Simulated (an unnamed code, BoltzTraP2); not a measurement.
## GaP: deformation potentials from strained cells

Aim: how do the band edges of GaP move and split under small strains?

Program: the unnamed code. Level of theory: DFT LDA, scalar-relativistic, plane waves, PAW. Results are calculated unless marked as measured.

### Step 1. Starting point

Symmetry: F-43m, No. 216, cubic system. Conventional cell: a = 5.451 Å, b = 5.451 Å, c = 5.451 Å, α = 90.00°, β = 90.00°, γ = 90.00°. Ga has 4 P at 2.36 Å nearest. Nearest to P lie 4 Ga at 2.36 Å. Farther neighbours are not listed.

### Step 2. The cell as tabulated

The cell keeps its given size, so that the results do not carry the functional's error in volume. Symmetry or small forces leave the ions in place.

input.yaml

```yaml
crystal:
  lattice:
    - [0.0, 2.72525, 2.72525]
    - [2.72525, 0.0, 2.72525]
    - [2.72525, 2.72525, 0.0]
  atoms:
    - { symbol: Ga, position: [0.0, 0.0, 0.0] }
    - { symbol: P, position: [0.75, 0.75, 0.75] }
kpoints:
  mp_grid: { grid: [8, 8, 8] }
hamiltonian:
  xc: lda
scf:
  occupations: { method: gaussian, width: 0.02 }
output:
  forces: true
  stress: true
  eigenvalues: true
  populations: true
```

Command:

```sh
> dft run input.yaml --threads 4 --pin off --max-ram 9216MiB --backend cpu --events-out ev --progress --plain --runs-dir out
```

Numbers of over 12 decimals in the logs are rounded to 6 here.

The program printed:

```text
Engine: dft, aarch64-unknown-linux-gnu
Pseudopotentials: kind: paw
Pseudopotential: Ga, paw, valence charge 13, recommended cutoff 420 eV (normal), Ga.paw
Pseudopotential: P, paw, valence charge 5, recommended cutoff 420 eV (normal), P.paw
Functional definition: SPW92
  exchange = slater_x
  correlation = pw_c
Crystal: 2 atoms, lattice volume = 40.481 Å³
Basis set: ecut = 420 eV, 749 PW (Γ)
[...]
k-point 1: bands = [... 5 lower, -5.4762, 5.1631, 6.6069, 6.6069, 9.1204, 10.9795, 10.9795, 11.1779]
  k-point 2: bands = [... 5 lower, -4.9014, 2.9037, 6.1692, 6.1692, 8.8286, 11.4879, 11.4879, 13.0179]
  k-point 28: bands = [... 5 lower, -2.5836, 0.1961, 3.2200, 3.3672, 11.4297, 11.6027, 12.7992, 12.8416]
--- Löwdin populations: 2 sites ---
  site symbol       q [e]
     0     Ga     12.9939
     1      P      4.9563
  spilling = 0.002765 (of n_electrons = 18.000000)
[key lines of the parts left out:]
SCF converged after 6 iterations
Free energy (F): -4433.754006 eV
Fermi energy:    7.586280 eV
P = ⅓ Tr σ = -2.7492 GPa (-27.492 kbar)
```

The job ended after 0.64 s (4 threads of Arm Neoverse V2, shared host; peak memory 0.31 GiB).

Numbers from this step:

```
free energy                         : -4433.7540 eV
pressure                            : -2.749 GPa
energy per atom                     : -2216.8770 eV
volume per atom                     : 20.24 Å³
VBM k                               : 0, 0, 0
CBM k                               : 0, 0.375, 0.375
gap on the ground-state mesh        : 1.491 eV
direct gap on the ground-state mesh : 1.609 eV
```

At this level the gap is 1.49 eV on the k-mesh of the self-consistent run, which can miss the band edges.

### Step 3. Effective masses

The curvature is taken from levels at small steps around each extremum, in 13 directions and at two step lengths.

input.yaml, the sections that differ from step 2:

```yaml
scf:
  occupations: { method: gaussian, width: 0.01 }
  n_extra_bands: 8
output:
  eigenvalues: true
  eigenstates:
    kpoints:
      - [0.0, 0.42656266, 0.42656266]
      - [0.0, 0.430032556, 0.430032556]
      - [0.003469896, 0.42656266, 0.430032556]
      - [0.003469896, 0.430032556, 0.42656266]
      - [0.002453587, 0.429016247, 0.431469834]
      - [-0.002453587, 0.429016247, 0.42656266]
      - [0.002453587, 0.431469834, 0.429016247]
      - [-0.002453587, 0.42656266, 0.429016247]
      [... 204 more points cut here ...]
checkpoint:
  read: start.run
  write: ck
  compress: false
  write_wavefunctions: false
  write_every: 100000
# crystal, kpoints, hamiltonian: as in step 2
```

The program printed:

```text
[...]
Crystal: 2 atoms, lattice volume = 40.481 Å³
Basis set: ecut = 420 eV, 749 PW (Γ)
Bands: 17, of which v1, the nominal top of the filled ones, is band 9 counted from 1 (8 counted from 0)
Symmetry: 24 space group operations
[...]
k-points: 29 of 512 (time reversal used)
[...]
--- Band table (eV; the first three rows and the last of 29) ---
  k-point 0: bands = [... 5 lower, -5.6783, 6.8411, 6.8411, 6.8411, 8.4498, 10.6273, 10.6273, 10.6273, ... 4 higher]
  k-point 1: bands = [... 5 lower, -5.4762, 5.1631, 6.6069, 6.6069, 9.1204, 10.9795, 10.9795, 11.1779, ... 4 higher]
  k-point 2: bands = [... 5 lower, -4.9014, 2.9037, 6.1692, 6.1692, 8.8286, 11.4878, 11.4878, 13.0179, ... 4 higher]
  k-point 28: bands = [... 5 lower, -2.5836, 0.1961, 3.2200, 3.3672, 11.4297, 11.6027, 12.7992, 12.8415, ... 4 higher]
[key lines of the parts left out:]
SCF converged after 3 iterations
Free energy (F): -4433.754006 eV
Fermi energy:    7.586360 eV
```

It took 2.5 s on 4 threads; peak memory 0.32 GiB.

Numbers from this step:

* gap: 1.438 eV
* least direct gap at the extrema: 1.609 eV

Principal masses from central differences at 0.008 and 0.03 1/Å; none where several bands meet, where no mass tensor could be fitted or where the gap at the point is too small for a parabola. Band extrema:

```csv
band,point,k1,k2,k3,valleys in the zone,degeneracy,E - E_VBM (eV),direct gap there (eV),m1 (m_e),m2 (m_e),m3 (m_e),DOS mass of one valley (m_e),conductivity mass (m_e),non-parabolicity (1/eV)
conduction,Γ-X 0.85,0,0.4266,0.4266,6,1,1.438,4.056,0.224,0.224,1.06,0.376,0.304,-
conduction,L,0,0,-0.5,4,1,1.5,2.63,0.129,0.129,1.8,0.31,0.186,-
conduction,Γ,0,0,0,1,1,1.609,1.609,0.103,0.103,0.103,0.103,0.103,0.088
valence,Γ,0,0,0,1,3,0,1.609,-,-,-,-,-,-
```

The refined gap is 1.438 eV, 52 meV under the value on the ground-state mesh, which misses an extremum. The valence top is threefold here, which spin–orbit coupling would split.

### Step 4. Strained cell: uniform, +0.5 %

Uniform scaling of the cell gives the volume potentials and the stiffness against it.

The cell differs from the one that the last finished run ended in (a 3.854 → 3.873 Å, b 3.854 → 3.873 Å, c 3.854 → 3.873 Å).

input.yaml

```yaml
crystal:
  lattice:
    - [0.0, 2.73887625, 2.73887625]
    - [2.73887625, 0.0, 2.73887625]
    - [2.73887625, 2.73887625, 0.0]
  atoms:
    - { symbol: Ga, position: [0.0, 0.0, 0.0] }
    - { symbol: P, position: [0.75, 0.75, 0.75] }
kpoints:
  mp_grid: { grid: [8, 8, 8] }
hamiltonian:
  xc: lda
scf:
  occupations: { method: gaussian, width: 0.01 }
  n_extra_bands: 8
output:
  forces: true
  stress: true
  eigenvalues: true
  eigenstates:
    kpoints:
      - [0.0, 0.42656266, 0.42656266]
      - [0.42656266, 0.0, 0.42656266]
      - [0.42656266, 0.42656266, 0.0]
      - [0.0, 0.5, 0.0]
      - [0.5, 0.0, 0.0]
      - [0.0, 0.0, 0.5]
      - [0.5, 0.5, 0.5]
      - [0.0, 0.0, 0.0]
      - [0.0, 0.0, 0.0]
  write_potential: true
  volumetric_format: npy
```

The program printed:

```text
[...]
Crystal: 2 atoms, lattice volume = 41.091 Å³
Basis set: ecut = 420 eV, 821 PW (Γ)
Bands: 17, of which v1, the nominal top of the filled ones, is band 9 counted from 1 (8 counted from 0)
Symmetry: 24 space group operations
[...]
k-points: 29 of 512 (time reversal used)
[...]
k-point 0: bands = [... 5 lower, -5.7543, 6.6535, 6.6535, 6.6535, 8.1394, 10.4430, 10.4430, 10.4430, ... 4 higher]
  k-point 1: bands = [... 5 lower, -5.5560, 4.9759, 6.4251, 6.4251, 8.8510, 10.7885, 10.7885, 10.9584, ... 4 higher]
  k-point 2: bands = [... 5 lower, -4.9926, 2.7478, 5.9960, 5.9960, 8.5888, 11.2920, 11.2920, 12.7547, ... 4 higher]
  k-point 28: bands = [... 5 lower, -2.7338, 0.0722, 3.1025, 3.2514, 11.2373, 11.3497, 12.5659, 12.6559, ... 4 higher]
[key lines of the parts left out:]
SCF converged after 6 iterations
Free energy (F): -4433.741356 eV
Fermi energy:    7.380548 eV
P = ⅓ Tr σ = -3.8697 GPa (-38.697 kbar)
```

Run time: 0.86 s. Hardware: 4 threads; peak memory 0.31 GiB; 2.8 s of CPU time.

From the run's Fermi level; bands 1 to 9 are filled. Levels at the listed points:

```csv
k1,k2,k3,band 7 (eV),band 8 (eV),band 9 (eV),band 10 (eV),band 11 (eV),band 12 (eV)
0,0.4266,0.4266,-7.066,-3.294,-3.294,0.7354,1.266,8.867
0.4266,0,0.4266,-7.066,-3.294,-3.294,0.7354,1.266,8.867
0.4266,0.4266,0,-7.066,-3.294,-3.294,0.7354,1.266,8.867
0,0.5,0,-7.358,-1.835,-1.835,0.7271,3.9,3.9
0.5,0,0,-7.358,-1.835,-1.835,0.7271,3.9,3.9
0,0,0.5,-7.358,-1.835,-1.835,0.7271,3.9,3.9
0.5,0.5,0.5,-7.358,-1.835,-1.835,0.7271,3.9,3.9
0,0,0,-0.7271,-0.7271,-0.7271,0.7589,3.062,3.062
0,0,0,-0.7271,-0.7271,-0.7271,0.7589,3.062,3.062
```

The pressure is -3.87 GPa.

The run ends at a pressure of -3.87 GPa.

### Step 5. Strained cell: uniform, -0.5 %

The same strain reversed: the difference of the two runs gives the linear term.

The cell differs from the one that the last finished run ended in (a 3.873 → 3.835 Å, b 3.873 → 3.835 Å, c 3.873 → 3.835 Å).

Edit input.yaml of step 4 so:

```diff
@@ -2,5 +2,5 @@
   lattice:
-    - [0.0, 2.73887625, 2.73887625]
-    - [2.73887625, 0.0, 2.73887625]
-    - [2.73887625, 2.73887625, 0.0]
+    - [0.0, 2.71162375, 2.71162375]
+    - [2.71162375, 0.0, 2.71162375]
+    - [2.71162375, 2.71162375, 0.0]
   atoms:
```

The program printed:

```text
[...]
Crystal: 2 atoms, lattice volume = 39.877 Å³
Basis set: ecut = 420 eV, 749 PW (Γ)
Bands: 17, of which v1, the nominal top of the filled ones, is band 9 counted from 1 (8 counted from 0)
Symmetry: 24 space group operations
[...]
k-points: 29 of 512 (time reversal used)
[...]
k-point 0: bands = [... 5 lower, -5.6012, 7.0322, 7.0322, 7.0322, 8.7654, 10.8147, 10.8147, 10.8147, ... 4 higher]
  k-point 1: bands = [... 5 lower, -5.3949, 5.3529, 6.7924, 6.7924, 9.3936, 11.1737, 11.1737, 11.4035, ... 4 higher]
  k-point 2: bands = [... 5 lower, -4.8086, 3.0620, 6.3459, 6.3459, 9.0723, 11.6870, 11.6870, 13.2866, ... 4 higher]
  k-point 28: bands = [... 5 lower, -2.4306, 0.3224, 3.3397, 3.4852, 11.6256, 11.8594, 13.0305, 13.0359, ... 4 higher]
[key lines of the parts left out:]
SCF converged after 6 iterations
Free energy (F): -4433.762137 eV
Fermi energy:    7.765743 eV
P = ⅓ Tr σ = -1.5408 GPa (-15.408 kbar)
```

Elapsed: 0.87 s, on 4 threads; peak memory 0.31 GiB.

From the run's Fermi level; bands 1 to 9 are filled. Levels at the listed points:

```csv
k1,k2,k3,band 7 (eV),band 8 (eV),band 9 (eV),band 10 (eV),band 11 (eV),band 12 (eV)
0,0.4266,0.4266,-7.184,-3.402,-3.402,0.6795,1.23,9.042
0.4266,0,0.4266,-7.184,-3.402,-3.402,0.6795,1.23,9.042
0.4266,0.4266,0,-7.184,-3.402,-3.402,0.6795,1.23,9.042
0,0.5,0,-7.535,-1.886,-1.886,0.8127,3.887,3.887
0.5,0,0,-7.535,-1.886,-1.886,0.8127,3.887,3.887
0,0,0.5,-7.535,-1.886,-1.886,0.8127,3.887,3.887
0.5,0.5,0.5,-7.535,-1.886,-1.886,0.8127,3.887,3.887
0,0,0,-0.7336,-0.7336,-0.7336,0.9996,3.049,3.049
0,0,0,-0.7336,-0.7336,-0.7336,0.9996,3.049,3.049
```

The pressure is -1.54 GPa.

The run ends at a pressure of -1.54 GPa.

### Step 6. Strained cell: along z, +0.5 %

A stretch along z lowers the symmetry: it can split degenerate edges and shift valleys on the z axis against those on x and y.

The cell differs from the one that the last finished run ended in (a 3.835 → 3.864 Å, b 3.835 → 3.864 Å, c 3.835 → 3.854 Å).

Edit input.yaml of step 5 so:

```diff
@@ -2,5 +2,5 @@
   lattice:
-    - [0.0, 2.71162375, 2.71162375]
-    - [2.71162375, 0.0, 2.71162375]
-    - [2.71162375, 2.71162375, 0.0]
+    - [0.0, 2.72525, 2.73887625]
+    - [2.72525, 0.0, 2.73887625]
+    - [2.72525, 2.72525, 0.0]
   atoms:
```

The program printed:

```text
[...]
Crystal: 2 atoms, lattice volume = 40.683 Å³
Basis set: ecut = 420 eV, 805 PW (Γ)
Bands: 17, of which v1, the nominal top of the filled ones, is band 9 counted from 1 (8 counted from 0)
Symmetry: 8 space group operations
[...]
k-points: 59 of 512 (time reversal used)
[...]
k-point 0: bands = [... 5 lower, -5.7038, 6.7590, 6.7874, 6.7874, 8.3456, 10.5620, 10.5620, 10.5732, ... 4 higher]
  k-point 1: bands = [... 5 lower, -5.5029, 5.1004, 6.5344, 6.5575, 9.0302, 10.9132, 10.9169, 11.1054, ... 4 higher]
  k-point 2: bands = [... 5 lower, -4.9319, 2.8515, 6.0954, 6.1269, 8.7481, 11.4157, 11.4289, 12.9299, ... 4 higher]
  k-point 58: bands = [... 5 lower, -2.7417, -0.0704, 4.1097, 4.1097, 8.3081, 8.4922, 17.1688, 17.1688, ... 4 higher]
[key lines of the parts left out:]
SCF converged after 6 iterations
Free energy (F): -4433.750125 eV
Fermi energy:    7.524361 eV
P = ⅓ Tr σ = -3.1320 GPa (-31.320 kbar)
```

Wall time 1.3 s (4 threads); peak memory 0.34 GiB.

From the run's Fermi level; bands 1 to 9 are filled. Levels at the listed points:

```csv
k1,k2,k3,band 7 (eV),band 8 (eV),band 9 (eV),band 10 (eV),band 11 (eV),band 12 (eV)
0,0.4266,0.4266,-7.111,-3.36,-3.356,0.6859,1.227,8.862
0.4266,0,0.4266,-7.111,-3.36,-3.356,0.6859,1.227,8.862
0.4266,0.4266,0,-7.144,-3.325,-3.325,0.7289,1.26,8.911
0,0.5,0,-7.433,-1.889,-1.848,0.7378,3.861,3.898
0.5,0,0,-7.433,-1.889,-1.848,0.7378,3.861,3.898
0,0,0.5,-7.433,-1.889,-1.848,0.7378,3.861,3.898
0.5,0.5,0.5,-7.433,-1.889,-1.848,0.7378,3.861,3.898
0,0,0,-0.7654,-0.7369,-0.7369,0.8212,3.038,3.038
0,0,0,-0.7654,-0.7369,-0.7369,0.8212,3.038,3.038
```

The run ends at a pressure of -3.13 GPa.

### Step 7. Strained cell: along z, -0.5 %

The opposite sign, so that central differences cancel the even orders.

The cell differs from the one that the last finished run ended in (a 3.864 → 3.844 Å, b 3.864 → 3.844 Å, γ 59.8 → 60.2°).

Edit input.yaml of step 6 so:

```diff
@@ -2,4 +2,4 @@
   lattice:
-    - [0.0, 2.72525, 2.73887625]
-    - [2.72525, 0.0, 2.73887625]
+    - [0.0, 2.72525, 2.71162375]
+    - [2.72525, 0.0, 2.71162375]
     - [2.72525, 2.72525, 0.0]
```

The program printed:

```text
[...]
Crystal: 2 atoms, lattice volume = 40.278 Å³
Basis set: ecut = 420 eV, 749 PW (Γ)
Bands: 17, of which v1, the nominal top of the filled ones, is band 9 counted from 1 (8 counted from 0)
Symmetry: 8 space group operations
[...]
k-points: 59 of 512 (time reversal used)
[...]
k-point 0: bands = [... 5 lower, -5.6527, 6.8949, 6.8949, 6.9233, 8.5543, 10.6822, 10.6934, 10.6934, ... 4 higher]
  k-point 1: bands = [... 5 lower, -5.4492, 5.2261, 6.6568, 6.6801, 9.2111, 11.0406, 11.0465, 11.2536, ... 4 higher]
  k-point 2: bands = [... 5 lower, -4.8706, 2.9563, 6.2119, 6.2436, 8.9093, 11.5471, 11.5607, 13.1072, ... 4 higher]
  k-point 58: bands = [... 5 lower, -2.6145, 0.0530, 4.1550, 4.1550, 8.3686, 8.5460, 17.3658, 17.3658, ... 4 higher]
[key lines of the parts left out:]
SCF converged after 6 iterations
Free energy (F): -4433.757064 eV
Fermi energy:    7.640219 eV
P = ⅓ Tr σ = -2.3561 GPa (-23.561 kbar)
```

The job ended after 1.4 s (4 threads; peak memory 0.34 GiB).

From the run's Fermi level; bands 1 to 9 are filled. Levels at the listed points:

```csv
k1,k2,k3,band 7 (eV),band 8 (eV),band 9 (eV),band 10 (eV),band 11 (eV),band 12 (eV)
0,0.4266,0.4266,-7.16,-3.361,-3.357,0.7087,1.25,8.935
0.4266,0,0.4266,-7.16,-3.361,-3.357,0.7087,1.25,8.935
0.4266,0.4266,0,-7.126,-3.393,-3.393,0.6651,1.216,8.976
0,0.5,0,-7.48,-1.894,-1.852,0.7789,3.868,3.907
0.5,0,0,-7.48,-1.894,-1.852,0.7789,3.868,3.907
0,0,0.5,-7.48,-1.894,-1.852,0.7789,3.868,3.907
0.5,0.5,0.5,-7.48,-1.894,-1.852,0.7789,3.868,3.907
0,0,0,-0.7453,-0.7453,-0.717,0.9141,3.042,3.053
0,0,0,-0.7453,-0.7453,-0.717,0.9141,3.042,3.053
```

The run ends at a pressure of -2.36 GPa.

### Step 8. Strained cell: shear along [111], +0.5 %

A shear along [111] gives the trigonal potential and C44. The ions follow it, since the sublattices can shift against each other.

The cell differs from the one that the last finished run ended in (a 3.844 → 3.873 Å, b 3.844 → 3.873 Å, c 3.854 → 3.873 Å, α 59.9 → 59.3°, β 59.9 → 59.3°, γ 60.2 → 59.3°).

Edit input.yaml of step 7 so:

```diff
@@ -2,5 +2,5 @@
   lattice:
-    - [0.0, 2.72525, 2.71162375]
-    - [2.72525, 0.0, 2.71162375]
-    - [2.72525, 2.72525, 0.0]
+    - [0.0272525, 2.73887625, 2.73887625]
+    - [2.73887625, 0.0272525, 2.73887625]
+    - [2.73887625, 2.73887625, 0.0272525]
   atoms:
@@ -32 +32,5 @@
   volumetric_format: npy
+relax:
+  adjacent_minimum: "off"
+  f_tol: 0.002
+  max_steps: 30
```

The program printed:

```text
[...]
k-point 64: bands = [... 5 lower, -3.6636, 0.1018, 5.7860, 5.7860, 8.4900, 11.5391, 11.5391, 14.9557, ... 4 higher]
--- Relaxed structure (4 steps of the walk, 4 accepted, 0 SCFs on fresh bases) ---
  F+E_penalty+E_count = -4433.75147628 eV   max|allowed force component| = 3.326e-4 eV/Å
  atoms:
    - { symbol: Ga, position: [-0.000614949, -0.000614949, -0.000614949] }
    - { symbol: P, position: [0.750615, 0.750615, 0.750615] }
[key lines of the parts left out:]
SCF converged after 2 iterations
Free energy (F): -4433.751476 eV
Fermi energy:    7.585615 eV
P = ⅓ Tr σ = -2.7377 GPa (-27.377 kbar)
```

Run time: 4.1 s. Hardware: 4 threads; peak memory 0.37 GiB.

From the run's Fermi level; bands 1 to 9 are filled. Levels at the listed points:

```csv
k1,k2,k3,band 7 (eV),band 8 (eV),band 9 (eV),band 10 (eV),band 11 (eV),band 12 (eV)
0,0.4266,0.4266,-7.138,-3.419,-3.302,0.6838,1.247,8.92
0.4266,0,0.4266,-7.138,-3.419,-3.302,0.6838,1.247,8.92
0.4266,0.4266,0,-7.138,-3.419,-3.302,0.6838,1.247,8.92
0,0.5,0,-7.451,-1.926,-1.868,0.7063,3.821,3.895
0.5,0,0,-7.451,-1.926,-1.868,0.7063,3.821,3.895
0,0,0.5,-7.451,-1.926,-1.868,0.7063,3.821,3.895
0.5,0.5,0.5,-7.484,-1.8,-1.8,0.9044,3.954,3.954
0,0,0,-0.8186,-0.7063,-0.7063,0.8538,2.938,3.103
0,0,0,-0.8186,-0.7063,-0.7063,0.8538,2.938,3.103
```

The relaxation ends 0.3 meV an atom lower, with a largest force component of 3.3e-4 eV/Å.

[end of part 1 of 2]

[Launcher and loader lines and one remark on files are left out of these logs.]

[Logs are printed without paths, hosts, clocks, repeated set-up lines and the standing remarks that a program may print on its own settings, such as how far it seeks lower states.]

[Hosts, paths, dates, database ids (printed as entryN), source tags and the programs' standing remarks are cut or masked in the printed files.]
